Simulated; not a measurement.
# BP (F-43m): H_i (antibonding, by P), q = 0

Wanted: the geometry of H_i (antibonding, by P) at charge 0 in BP (F-43m), and the states that it brings. We take a cell of 54 host atoms with 1 H put in.

Calculated with an electronic-structure code; plane-wave PAW DFT, r2SCAN; relaxation and single points of a defect supercell.

## (1) The starting structure

The cell holds 55 atoms: 27 B, 27 P and 1 H. Cell: a = 9.623 Å, b = 9.623 Å, c = 9.623 Å, α = 60.0°, β = 60.0°, γ = 60.0°. It derives from BP (space group F-43m). Nearest the centre at fractional (0.189, 0.523, 0.523): H55 at 0.00 Å, P10 at 1.43 Å, B17 at 2.01 Å, B29 at 2.01 Å, B33 at 2.01 Å, P46 at 2.20 Å, P8 at 2.20 Å, P4 at 2.20 Å.

Known beforehand: the electronic dielectric constant, 9.31, and the static one, 9.42, computed on the host (DFPT, PBEsol, on the r2SCAN cell), and a cell off the functional's own equilibrium shifts the ionic part.

The cell's shortest repeat is 9.6 Å.

The run is spin-polarised, with the moment locked to 1 μB.

## (2) Geometry, r2SCAN

Each atom starts 0.05 Å or so off its site in a random direction: a symmetric start keeps its symmetry, and would miss off-centre moves and Jahn–Teller distortions. Forces are taken on a 2×2×2 shifted mesh. The electron count is odd, so at least one spin is unpaired; this run locks the moment at 1 μB.

File q0_M1.relax/input.yaml:

```yaml
crystal:
  lattice:
    - [0.0, 6.80455623, 6.80455623]
    - [6.80455623, 0.0, 6.80455623]
    - [6.80455623, 6.80455623, 0.0]
  atoms:
    - { symbol: B, position: [0.0, 0.0, 0.0] }
    - { symbol: P, position: [0.25, 0.25, 0.25] }
    - { symbol: B, position: [0.0, 0.0, 0.33333333] }
    - { symbol: P, position: [0.25, 0.25, 0.58333333] }
    - { symbol: B, position: [0.0, 0.0, 0.66666667] }
    - { symbol: P, position: [0.25, 0.25, 0.91666667] }
    - { symbol: B, position: [0.0, 0.33333333, 0.0] }
    - { symbol: P, position: [0.25, 0.58333333, 0.25] }
    - { symbol: B, position: [0.0, 0.33333333, 0.33333333] }
    - { symbol: P, position: [0.25, 0.58333333, 0.58333333] }
    - { symbol: B, position: [0.0, 0.33333333, 0.66666667] }
    - { symbol: P, position: [0.25, 0.58333333, 0.91666667] }
    - { symbol: B, position: [0.0, 0.66666667, 0.0] }
    - { symbol: P, position: [0.25, 0.91666667, 0.25] }
    - { symbol: B, position: [0.0, 0.66666667, 0.33333333] }
    - { symbol: P, position: [0.25, 0.91666667, 0.58333333] }
    - { symbol: B, position: [0.0, 0.66666667, 0.66666667] }
    - { symbol: P, position: [0.25, 0.91666667, 0.91666667] }
    - { symbol: B, position: [0.33333333, 0.0, 0.0] }
    - { symbol: P, position: [0.58333333, 0.25, 0.25] }
    - { symbol: B, position: [0.33333333, 0.0, 0.33333333] }
    - { symbol: P, position: [0.58333333, 0.25, 0.58333333] }
    - { symbol: B, position: [0.33333333, 0.0, 0.66666667] }
    - { symbol: P, position: [0.58333333, 0.25, 0.91666667] }
    - { symbol: B, position: [0.33333333, 0.33333333, 0.0] }
    - { symbol: P, position: [0.58333333, 0.58333333, 0.25] }
    - { symbol: B, position: [0.33333333, 0.33333333, 0.33333333] }
    - { symbol: P, position: [0.58333333, 0.58333333, 0.58333333] }
    - { symbol: B, position: [0.33333333, 0.33333333, 0.66666667] }
    - { symbol: P, position: [0.58333333, 0.58333333, 0.91666667] }
    - { symbol: B, position: [0.33333333, 0.66666667, 0.0] }
    - { symbol: P, position: [0.58333333, 0.91666667, 0.25] }
    - { symbol: B, position: [0.33333333, 0.66666667, 0.33333333] }
    - { symbol: P, position: [0.58333333, 0.91666667, 0.58333333] }
    - { symbol: B, position: [0.33333333, 0.66666667, 0.66666667] }
    - { symbol: P, position: [0.58333333, 0.91666667, 0.91666667] }
    - { symbol: B, position: [0.66666667, 0.0, 0.0] }
    - { symbol: P, position: [0.91666667, 0.25, 0.25] }
    - { symbol: B, position: [0.66666667, 0.0, 0.33333333] }
    - { symbol: P, position: [0.91666667, 0.25, 0.58333333] }
    - { symbol: B, position: [0.66666667, 0.0, 0.66666667] }
    - { symbol: P, position: [0.91666667, 0.25, 0.91666667] }
    - { symbol: B, position: [0.66666667, 0.33333333, 0.0] }
    - { symbol: P, position: [0.91666667, 0.58333333, 0.25] }
    - { symbol: B, position: [0.66666667, 0.33333333, 0.33333333] }
    - { symbol: P, position: [0.91666667, 0.58333333, 0.58333333] }
    - { symbol: B, position: [0.66666667, 0.33333333, 0.66666667] }
    - { symbol: P, position: [0.91666667, 0.58333333, 0.91666667] }
    - { symbol: B, position: [0.66666667, 0.66666667, 0.0] }
    - { symbol: P, position: [0.91666667, 0.91666667, 0.25] }
    - { symbol: B, position: [0.66666667, 0.66666667, 0.33333333] }
    - { symbol: P, position: [0.91666667, 0.91666667, 0.58333333] }
    - { symbol: B, position: [0.66666667, 0.66666667, 0.66666667] }
    - { symbol: P, position: [0.91666667, 0.91666667, 0.91666667] }
    - { symbol: H, position: [0.189277, 0.522611, 0.522611] }
  host:
    repeats: [3, 3, 3]
    atoms:
      - { symbol: B, position: [0.0, 0.0, 0.0] }
      - { symbol: P, position: [0.75, 0.75, 0.75] }
basis:
  ecutwfc: 500
  xc_grid: 2
hamiltonian:
  xc: r2scan
  pseudopotentials: { kind: paw, paw: { folder: soft_1 } }
kpoints:
  mp_grid: { grid: [2, 2, 2], shift: [0.5, 0.5, 0.5] }
magnetization:
  spin_polarized: true
  initial_magnetization: 1
  spin_locking: { lock_magnetization: hard }
scf:
  occupations: { method: fixed }
  max_iter: 60
output:
  forces: true
  charged_corrections:
    epsilon: 9.31
    static_epsilon: 9.42
    defect_position: [0.189277, 0.522611, 0.522611]
relax:
  f_tol: 0.02
  max_steps: 80
  random_displacement: { amplitude: 0.05, seed: 8337 }
checkpoint:
  write: "../q0_M1.relax.run"
  compress: false
  write_wavefunctions: true
  write_every: 100000
```

The run is started by

```
$ dft run input.yaml --threads 4 --pin off --max-ram 7536MiB --backend cpu --events-out ev --progress --plain --runs-dir out
```

Numbers of over 12 decimals in the logs are rounded to 6 here.

The log of the run:

```text
[... repeated set-up lines and file paths are left out, and long positions are rounded to six places ...]
Warning: This run holds its total moment fixed (magnetization.spin_locking.lock_magnetization: hard) and mixes its density by anderson or broyden (scf.mixing.algorithm, typed or taken by auto). [...]
Engine: dft, aarch64-unknown-linux-gnu
Pseudopotentials: kind: paw
Pseudopotential: B, paw, valence charge 3, recommended cutoff 500 eV (meta_gga), soft_1/B.paw
Pseudopotential: P, paw, valence charge 5, recommended cutoff 500 eV (meta_gga), soft_1/P.paw
Pseudopotential: H, paw, valence charge 1, recommended cutoff 500 eV (meta_gga), soft_1/H.paw
Functional definition: r2SCAN
  parameter k0 = 0.174
  parameter k1 = 0.065
  parameter a1 = 4.9479
  exchange = r2scan_x(k0 = k0, k1 = k1, a1 = a1)
  correlation = r2scan_c
Crystal: 55 atoms, lattice volume = 630.129 Å³
Basis set: ecut = 500 eV, 16049 PW (Γ), exchange–correlation on 144×144×144 points (8 copies of the dense FFT grid, shifted against one another)
Bands: 164, of which v1, the nominal top of the filled ones, is band 109 counted from 1 (108 counted from 0)
Symmetry: 1 space group operations
k-points: 4 of 8 (time reversal used)
Non-local potential: B, projectors of the file, l = 0: 2, l = 1: 2, l = 2: 1
Non-local potential: P, projectors of the file, l = 0: 2, l = 1: 2, l = 2: 1
Non-local potential: H, projectors of the file, l = 0: 2, l = 1: 1
PAW form: soft (Blöchl's): semilocal exchange-correlation on the pseudo side does not see the compensation charge
PAW frozen core: B, regenerated for the run's functional (the file was generated under x = pbe(κ = 0.804, μ = 0.219515), c = pbe(β = 0.066725))
PAW frozen core: P, regenerated for the run's functional (the file was generated under x = pbe(κ = 0.804, μ = 0.219515), c = pbe(β = 0.066725))
PAW one-centre angular grid: B, 302 points (default); XC on 223 of its mesh's 2233 points in the sphere
PAW one-centre angular grid: P, 302 points (default); XC on 160 Gauss nodes
PAW one-centre angular grid: H, 302 points (default); XC on 160 Gauss nodes
Initial density: superposition of atomic densities (chi_scale 0.1, normalization cell)
Starting moments: Σ|m| = 1 μB on 55 of 55 sites
Initial wavefunctions: pseudopotential atomic-orbital guess
Functional: x = r2scan, c = r2scan; τ floored in thin density (d = 2e-4 eV/Å³)
SCF iter   1: F=—  HF=-24771.529669 eV  |F-HF|=—  |Δ(HF+E_count)|=         —  Δρ=4.33e-2 (↑4.33e-2 ↓4.26e-2)  dr2=4.91e1  dr2_τ=1.44e0  dr2_m=8.24e-2  M=1.000 μB ∫|m|=1.004 μB  β_m=1.20  ethr=3.10e-3  ⟨swp⟩=5.8  Hψ=4692  notcnv=0  defer=400
preconditioner: auto → Resta (q_TF=auto, 2.284 Å⁻¹)  ε∞=4.5  [insulator: Δε(μ)=0.356 eV  Ē_g=11.729 eV  n_scr=136 (ndim 8)  ℏωp=21.8 eV  f_vac=0.000  ε∞_Penn≈4.5]
spin=Collinear: Resta preconditioning applied to the charge; magnetization (m = ρ↑ − ρ↓) channel mixes plain (no charge-response kernel on spin).
SCF iter   2: F=—  HF=-24765.177340 eV  |F-HF|=—  |Δ(HF+E_count)|=    6.35e0  Δρ=2.97e-2 (↑2.97e-2 ↓2.95e-2)  dr2=2.22e1  dr2_τ=4.87e-2  dr2_m=3.49e-3  M=1.000 μB ∫|m|=1.115 μB  β_m=1.20  ethr=3.10e-3  ⟨swp⟩=2.5  Hψ=2255  notcnv=0  defer=410  κ⁻¹=1.0e0(r=1)
SCF iter   3: F=—  HF=-24761.937005 eV  |F-HF|=—  |Δ(HF+E_count)|=    3.24e0  Δρ=1.06e-2 (↑1.05e-2 ↓1.06e-2)  dr2=2.56e0  dr2_τ=1.02e-2  dr2_m=3.81e-3  M=1.000 μB ∫|m|=1.224 μB  β_m=1.20  ethr=3.10e-3  ⟨swp⟩=2.5  Hψ=1858  notcnv=0  defer=401  κ⁻¹=6.5e-2(r=2)
SCF iter   4: F=—  HF=-24761.874368 eV  |F-HF|=—  |Δ(HF+E_count)|=   6.26e-2  Δρ=5.11e-3 (↑5.11e-3 ↓5.10e-3)  dr2=6.81e-1  dr2_τ=1.93e-3  dr2_m=4.76e-4  M=1.000 μB ∫|m|=1.180 μB  β_m=1.20  ethr=1.18e-3  ⟨swp⟩=3.5  Hψ=1690  notcnv=0  defer=425  κ⁻¹=7.2e-3(r=3)
SCF iter   5: F=—  HF=-24761.839501 eV  |F-HF|=—  |Δ(HF+E_count)|=   3.49e-2  Δρ=1.07e-3 (↑1.05e-3 ↓1.07e-3)  dr2=1.37e-2  dr2_τ=4.33e-4  dr2_m=1.58e-3  M=1.000 μB ∫|m|=1.128 μB  β_m=1.20  ethr=3.14e-4  ⟨swp⟩=2.9  Hψ=1883  notcnv=0  defer=427  κ⁻¹=2.1e-4(r=4)
SCF iter   6: F=—  HF=-24761.849989 eV  |F-HF|=—  |Δ(HF+E_count)|=   1.05e-2  Δρ=6.83e-4 (↑6.76e-4 ↓6.83e-4)  dr2=5.34e-3  dr2_τ=1.74e-4  dr2_m=4.26e-5  M=1.000 μB ∫|m|=1.157 μB  β_m=1.20  ethr=6.33e-6  ⟨swp⟩=3.5  Hψ=1899  notcnv=0  defer=428  κ⁻¹=1.0e-4(r=5)
SCF iter   7: F=—  HF=-24761.852056 eV  |F-HF|=—  |Δ(HF+E_count)|=   2.07e-3  Δρ=3.74e-4 (↑3.74e-4 ↓3.73e-4)  dr2=1.52e-3  dr2_τ=4.69e-5  dr2_m=3.27e-5  M=1.000 μB ∫|m|=1.161 μB  β_m=1.20  ethr=2.46e-6  ⟨swp⟩=3.0  Hψ=2009  notcnv=0  defer=428  κ⁻¹=3.9e-5(r=6)
SCF iter   8: F=—  HF=-24761.853411 eV  |F-HF|=—  |Δ(HF+E_count)|=   1.35e-3  Δρ=5.84e-5 (↑5.84e-5 ↓5.81e-5)  dr2=7.45e-5  dr2_τ=6.44e-7  dr2_m=1.79e-6  M=1.000 μB ∫|m|=1.156 μB  β_m=1.20  ethr=7.01e-7  ⟨swp⟩=2.0  Hψ=1821  notcnv=0  defer=428  κ⁻¹=2.4e-6(r=7)
SCF iter   9: F=—  HF=-24761.853426 eV  |F-HF|=—  |Δ(HF+E_count)|=   1.53e-5  Δρ=2.50e-5 (↑2.50e-5 ↓2.48e-5)  dr2=1.33e-5  dr2_τ=3.34e-7  dr2_m=1.32e-7  M=1.000 μB ∫|m|=1.155 μB  β_m=1.20  ethr=3.43e-8  ⟨swp⟩=2.4  Hψ=1808  notcnv=0  defer=428  κ⁻¹=6.2e-7(r=8)
SCF iter  10: F=—  HF=-24761.853421 eV  |F-HF|=—  |Δ(HF+E_count)|=   5.12e-6  Δρ=8.77e-6 (↑8.70e-6 ↓8.77e-6)  dr2=8.80e-7  dr2_τ=1.24e-7  dr2_m=8.35e-8  M=1.000 μB ∫|m|=1.154 μB  β_m=1.20  ethr=4.61e-9  ⟨swp⟩=4.4  Hψ=3484  notcnv=0  κ⁻¹=9.5e-8(r=8)
SCF iter  11: F=-24761.853419 eV  HF=-24761.853420 eV  |F-HF|=4.73e-7  |Δ(HF+E_count)|=   9.43e-7  Δρ=4.71e-6 (↑4.71e-6 ↓4.61e-6)  dr2=2.69e-7  dr2_τ=4.61e-8  dr2_m=4.22e-9  M=1.000 μB ∫|m|=1.155 μB  ethr=4.06e-10  ⟨swp⟩=3.2  Hψ=3082  notcnv=0
SCF 1 converged in 11 iterations: F = -24761.853419 eV  dr2 = 2.69e-7
  greatest PAW one-centre occupation: 0.767 electrons in one spin orbital (limit 2), on the P atom at site 7 (counted from 0), in its partial waves of l = 0
relax step   1: F+E_penalty+E_count = -24761.85341934 eV  Δ(F+E_penalty+E_count) = +0.000e0 eV  max|allowed force component| = 1.613e0 eV/Å  Δτ_max = 0.0000 Å  (11 SCF iters, dr2 threshold 1.00e-5 eV, accepted)
[... the SCF cycles and remarks between the steps are left out from here to the last step ...]
relax step   2: F+E_penalty+E_count = -24763.14697606 eV  Δ(F+E_penalty+E_count) = -1.294e0 eV  max|allowed force component| = 7.670e-1 eV/Å  Δτ_max = 0.1358 Å  (7 SCF iters, dr2 threshold 1.00e-4 eV, accepted)
relax step   3: F+E_penalty+E_count = -24763.54226439 eV  Δ(F+E_penalty+E_count) = -3.953e-1 eV  max|allowed force component| = 2.131e-1 eV/Å  Δτ_max = 0.2000 Å  (7 SCF iters, dr2 threshold 3.68e-5 eV, accepted)
relax step   4: F+E_penalty+E_count = -24763.56318667 eV  Δ(F+E_penalty+E_count) = -2.092e-2 eV  max|allowed force component| = 2.588e-2 eV/Å  Δτ_max = 0.2000 Å  (9 SCF iters, dr2 threshold 3.50e-6 eV, accepted)
relax step   5: F+E_penalty+E_count = -24763.56319110 eV  Δ(F+E_penalty+E_count) = -4.424e-6 eV  max|allowed force component| = 2.634e-2 eV/Å  Δτ_max = 0.0015 Å  (5 SCF iters, accepted)
relax step   6: F+E_penalty+E_count = -24763.56328220 eV  Δ(F+E_penalty+E_count) = -9.110e-5 eV  max|allowed force component| = 1.589e-2 eV/Å  Δτ_max = 0.0149 Å  (8 SCF iters, accepted)
SCF iter   1: F=—  HF=-24763.562403 eV  |F-HF|=—  |Δ(HF+E_count)|=         —  Δρ=3.60e-4 (↑3.60e-4 ↓1.87e-4)  dr2=5.26e-4  dr2_τ=3.46e-5  dr2_m=3.08e-4  M=1.000 μB ∫|m|=1.172 μB  β_m=1.20  ethr=2.73e-6  ⟨swp⟩=5.5  Hψ=2668  notcnv=0  defer=427
SCF iter   2: F=—  HF=-24763.563463 eV  |F-HF|=—  |Δ(HF+E_count)|=   1.06e-3  Δρ=1.34e-4 (↑1.34e-4 ↓1.16e-4)  dr2=2.54e-4  dr2_τ=6.15e-7  dr2_m=4.75e-6  M=1.000 μB ∫|m|=1.172 μB  β_m=1.20  ethr=2.42e-7  ⟨swp⟩=3.0  Hψ=2309  notcnv=0  defer=427  κ⁻¹=1.0e0(r=1)
SCF iter   3: F=—  HF=-24763.563531 eV  |F-HF|=—  |Δ(HF+E_count)|=   6.76e-5  Δρ=8.44e-5 (↑8.21e-5 ↓8.44e-5)  dr2=1.13e-4  dr2_τ=2.50e-7  dr2_m=3.83e-7  M=1.000 μB ∫|m|=1.172 μB  β_m=1.20  ethr=1.17e-7  ⟨swp⟩=2.0  Hψ=1724  notcnv=0  defer=427  κ⁻¹=8.4e-2(r=2)
SCF iter   4: F=—  HF=-24763.563568 eV  |F-HF|=—  |Δ(HF+E_count)|=   3.71e-5  Δρ=3.34e-5 (↑1.78e-5 ↓3.34e-5)  dr2=9.78e-6  dr2_τ=4.63e-8  dr2_m=8.86e-7  M=1.000 μB ∫|m|=1.172 μB  β_m=1.20  ethr=5.22e-8  ⟨swp⟩=2.0  Hψ=1802  notcnv=0  defer=424  κ⁻¹=1.8e-2(r=3)
SCF iter   5: F=—  HF=-24763.563378 eV  |F-HF|=—  |Δ(HF+E_count)|=   1.90e-4  Δρ=1.02e-5 (↑7.17e-6 ↓1.02e-5)  dr2=1.68e-6  dr2_τ=6.93e-9  dr2_m=3.80e-8  M=1.000 μB ∫|m|=1.172 μB  β_m=1.20  ethr=4.51e-9  ⟨swp⟩=2.9  Hψ=1873  notcnv=0  defer=424  κ⁻¹=3.1e-3(r=4)
SCF iter   6: F=—  HF=-24763.563379 eV  |F-HF|=—  |Δ(HF+E_count)|=   1.35e-6  Δρ=4.98e-6 (↑4.98e-6 ↓4.18e-6)  dr2=4.09e-7  dr2_τ=2.93e-9  dr2_m=4.81e-9  M=1.000 μB ∫|m|=1.172 μB  β_m=1.20  ethr=7.74e-10  ⟨swp⟩=2.5  Hψ=1807  notcnv=0  defer=424  κ⁻¹=6.3e-4(r=5)
SCF iter   7: F=—  HF=-24763.563380 eV  |F-HF|=—  |Δ(HF+E_count)|=   1.62e-7  Δρ=1.95e-6 (↑1.95e-6 ↓1.71e-6)  dr2=4.55e-8  dr2_τ=4.42e-10  dr2_m=1.53e-9  M=1.000 μB ∫|m|=1.172 μB  β_m=1.20  ethr=4.61e-11  ⟨swp⟩=5.0  Hψ=3743  notcnv=0  κ⁻¹=5.8e-5(r=6)
SCF iter   8: F=-24763.563380 eV  HF=-24763.563380 eV  |F-HF|=1.22e-8  |Δ(HF+E_count)|=   5.35e-8  Δρ=9.48e-7 (↑8.64e-7 ↓9.48e-7)  dr2=1.15e-8  dr2_τ=1.09e-10  dr2_m=1.37e-10  M=1.000 μB ∫|m|=1.172 μB  ethr=2.10e-11  ⟨swp⟩=4.4  Hψ=3366  notcnv=0
SCF 7 converged in 8 iterations: F = -24763.563380 eV  dr2 = 1.15e-8
relax step   7: F+E_penalty+E_count = -24763.56337964 eV  Δ(F+E_penalty+E_count) = -9.744e-5 eV  max|allowed force component| = 6.903e-3 eV/Å  Δτ_max = 0.0201 Å  (8 SCF iters, accepted)
NSCF: frozen V_eff on 4 k-points
the band table was solved once a step of the walk had ended and its energy, with any forces and stress, was formed, with the checks that follow a solve (7750 applications of the Hamiltonian). They found nothing against the state; [...]
iter 1 solved again at ethr=5.31e-12 eV; its pass at ethr=3.10e-3 eV (dr2=1.15e-8 eV) is discarded
SCF iter   1: F=—  HF=-24763.563380 eV  |F-HF|=—  |Δ(HF+E_count)|=         —  Δρ=9.46e-7 (↑8.64e-7 ↓9.46e-7)  dr2=1.15e-8  dr2_τ=1.08e-10  dr2_m=1.35e-10  M=1.000 μB ∫|m|=1.172 μB  β_m=1.20  ethr=5.31e-12  ⟨swp⟩=1.0  Hψ=3656  notcnv=0
SCF iter   2: F=-24763.563380 eV  HF=-24763.563380 eV  |F-HF|=7.61e-9  |Δ(HF+E_count)|=   6.71e-9  Δρ=6.81e-7 (↑6.55e-7 ↓6.81e-7)  dr2=6.05e-9  dr2_τ=5.53e-11  dr2_m=7.18e-12  M=1.000 μB ∫|m|=1.172 μB  ethr=5.31e-12  ⟨swp⟩=2.8  Hψ=2219  notcnv=0
SCF 8 converged in 2 iterations: F = -24763.563380 eV  dr2 = 6.05e-9
NSCF: frozen V_eff on 4 k-points
the band table was solved once a step of the walk had ended and its energy, with any forces and stress, was formed, with the checks that follow a solve (4867 applications of the Hamiltonian). They found nothing against the state; [...]
SCF converged after 2 iterations
Stability not checked: this state was not tested for a lower state beside it, because the mixer in use, unlike msr1, does not test its closes by its own steps (another_mixer; see scf.mixing.algorithm and scf.lower_state_search)
Magnetization: 1.0000 μB (109.0000 up, 108.0000 down)
Absolute magnetization: 1.1747 μB (∫|ρ↑−ρ↓|, with the PAW one-centre terms)
Spin contamination: 0.0072 ħ² per cell (⟨S²⟩ above its minimum at these occupations)
Per-site moments (μB) at R_I (Å): [(0.00125564, 0.809403), (0.00171537, 0.808014), (0.00235168, 0.810387), [... 52 left out ...]
Free energy (F): -24763.563380 eV
Harris-Foulkes:  -24763.563380 eV  (|F-HF|=7.61e-9)
Internal energy: -24763.563380 eV  (E = F + TS)
E sigma→0 (E₀):  -24763.563380 eV
Fermi energy:    9.027395 (↑ 9.004706, ↓ 9.027395) eV
--- Per-component energies (eV) ---
  E_band       = 521.014349
  E_kinetic    = 3277.545544
  E_local      = -1627.320420  (includes V_loc(G=0)·N_el)
  E_nonlocal   = 1049.732071
  E_hartree    = 461.181566
  E_xc         = -2751.746798
  E_vxc        = -2958.850746  (∫ρ·V_xc dr)
  E_paw        = -17432.435993  (= ΣΔE_a)
  E_vpaw       = -276.874773  (= ΣTr[D̂ρ^β])
  E_aug_tail   = -0.000058  (compensation charges beyond the density's cutoff)
  E_vtau       = 134.419590  (kinetic-family band-sum trace: ∫τ·v_τ [+ j·A + Jᵃ·Aᵃ] dr)
  E_ewald      = -7737.568610
  E_core_change = -2.950681  (= ΣΔE_core)
  E_smearing   = -0.000000  (= −TS)
  E_closure    = -0.000000  (closes the sum)
  Σ components = -24763.563380   (vs F -24763.563380, Δ=0.00e0)
--- Forces (eV/Å), atoms counted from 1 ---
  atom   1  B     -0.00057286    -0.00165231    -0.00207328
  atom   2  P      0.00068094     0.00258102     0.00252740
  [... 1 atom left out ...]
  atom   4  P     -0.00056970     0.00518890    -0.00247939
  [... 3 atoms left out ...]
  atom   8  P     -0.00114162     0.00102672     0.00476143
  [... 1 atom left out ...]
  atom  10  P     -0.00703712    -0.00631852    -0.00655198
  atom  11  B     -0.00232540    -0.00149251    -0.00147250
  [... 3 atoms left out ...]
  atom  15  B     -0.00260006    -0.00347295    -0.00317945
  [... 1 atom left out ...]
  atom  17  B      0.00662271    -0.00137229    -0.00230310
  [... 11 atoms left out ...]
  atom  29  B     -0.00286719     0.00579928    -0.00053155
  [... 3 atoms left out ...]
  atom  33  B     -0.00302017    -0.00162111     0.00570287
  [... 12 atoms left out ...]
  atom  46  P      0.00485199    -0.00133587    -0.00150074
  [... 8 atoms left out ...]
  atom  55  H     -0.00205271    -0.00169548    -0.00203345
  max |Σ_I F_I| component: 1.06e-2 eV/Å
--- Band table (eV; the first three rows and the last of 8) ---
  k-point 0 ↑: bands = ["-6.9748", "-5.9514", "-5.4010", "-5.2217", [... 156 left out ...] "15.7102", "15.7102", "16.3433", "16.8128"]
  k-point 1 ↑: bands = ["-6.6378", "-6.2777", "-5.9277", "-5.6219", [... 156 left out ...] "15.6945", "15.8000", "15.8611", "15.8643"]
  [... further k-points left out ...]
--- Relaxed structure (7 steps of the walk, 7 accepted, 0 SCFs on fresh bases) ---
  F+E_penalty+E_count = -24763.56337964 eV   max|allowed force component| = 6.903e-3 eV/Å
  atoms:
    - { symbol: B, position: [0.000833, 2.1873255120070847e-5, 0.000863] }
    - { symbol: P, position: [0.250839, 0.249783, 0.250625] }
    [... 1 atom left out ...]
    - { symbol: P, position: [0.250855, 0.249767, 0.584270] }
    [... 3 atoms left out ...]
    - { symbol: P, position: [0.250849, 0.583445, 0.250591] }
    [... 1 atom left out ...]
    - { symbol: P, position: [0.250760, 0.583352, 0.584189] }
    - { symbol: B, position: [-0.000436, 0.332156, 0.668829] }
    [... 3 atoms left out ...]
    - { symbol: B, position: [-0.000427, 0.667986, 0.332996] }
    [... 1 atom left out ...]
    - { symbol: B, position: [-0.000664, 0.668110, 0.668945] }
    [... 11 atoms left out ...]
    - { symbol: B, position: [0.335520, 0.331922, 0.668952] }
    [... 3 atoms left out ...]
    - { symbol: B, position: [0.335523, 0.668110, 0.332761] }
    [... 12 atoms left out ...]
    - { symbol: P, position: [0.917175, 0.583438, 0.584279] }
    [... 8 atoms left out ...]
    - { symbol: H, position: [0.168551, 0.501194, 0.501992] }
```

Run time: 5.7 min. Hardware: 4 threads of Arm Neoverse V2, shared host; peak memory 3.5 GiB.

Relaxation path:

| step | energy less that of the first step (eV) | largest force component (eV/Å) |
| --- | --- | --- |
| 1 | 0.0000 | 1.6132 |
| 2 | -1.2936 | 0.7670 |
| 3 | -1.6888 | 0.2131 |
| 4 | -1.7098 | 0.0259 |
| 5 | -1.7098 | 0.0263 |
| 6 | -1.7099 | 0.0159 |
| 7 | -1.7100 | 0.0069 |

The atoms that moved most (Å, from the sites as typed, ahead of the random displacement, the mean shift of all atoms taken out):

| atom | dx | dy | dz | length |
| --- | --- | --- | --- | --- |
| H55 | -0.287 | -0.287 | -0.287 | 0.497 |
| B33 | 0.005 | 0.005 | 0.025 | 0.026 |
| B29 | 0.005 | 0.025 | 0.005 | 0.026 |
| B17 | 0.025 | 0.005 | 0.005 | 0.026 |
| B35 | 0.010 | 0.010 | 0.010 | 0.018 |
| B11 | 0.006 | 0.006 | -0.011 | 0.014 |
| B27 | -0.011 | 0.006 | 0.006 | 0.014 |
| B15 | 0.006 | -0.011 | 0.006 | 0.014 |

The largest force component ends at 0.0069 eV/Å, within the tolerance of 0.02 eV/Å. The energy fell by 1.71 eV, counted from the randomly displaced start.

Neighbours of H55 at the end:

| atom | distance (Å) |
| --- | --- |
| P10 | 1.937 |
| P46 | 1.975 |
| P8 | 1.975 |
| P4 | 1.976 |
| B17 | 2.272 |
| B33 | 2.272 |
| B29 | 2.272 |
| B15 | 2.300 |
| B11 | 2.300 |
| B27 | 2.300 |

(Continued in part 2 of 2.)

[Logs are printed without paths, hosts, clocks, repeated set-up lines and the standing remarks that a program may print on its own settings, such as how far it seeks lower states.]

[Hosts, paths, dates, database ids (printed as entryN), source tags and the programs' standing remarks are cut or masked in the printed files.]

[A defect's name tells the site on which it was built; relaxed atoms can leave that site.]

[For some hosts the program warned that the k-mesh of the response run may be too coarse for force constants and the static dielectric constant; such warnings are not shown here.]
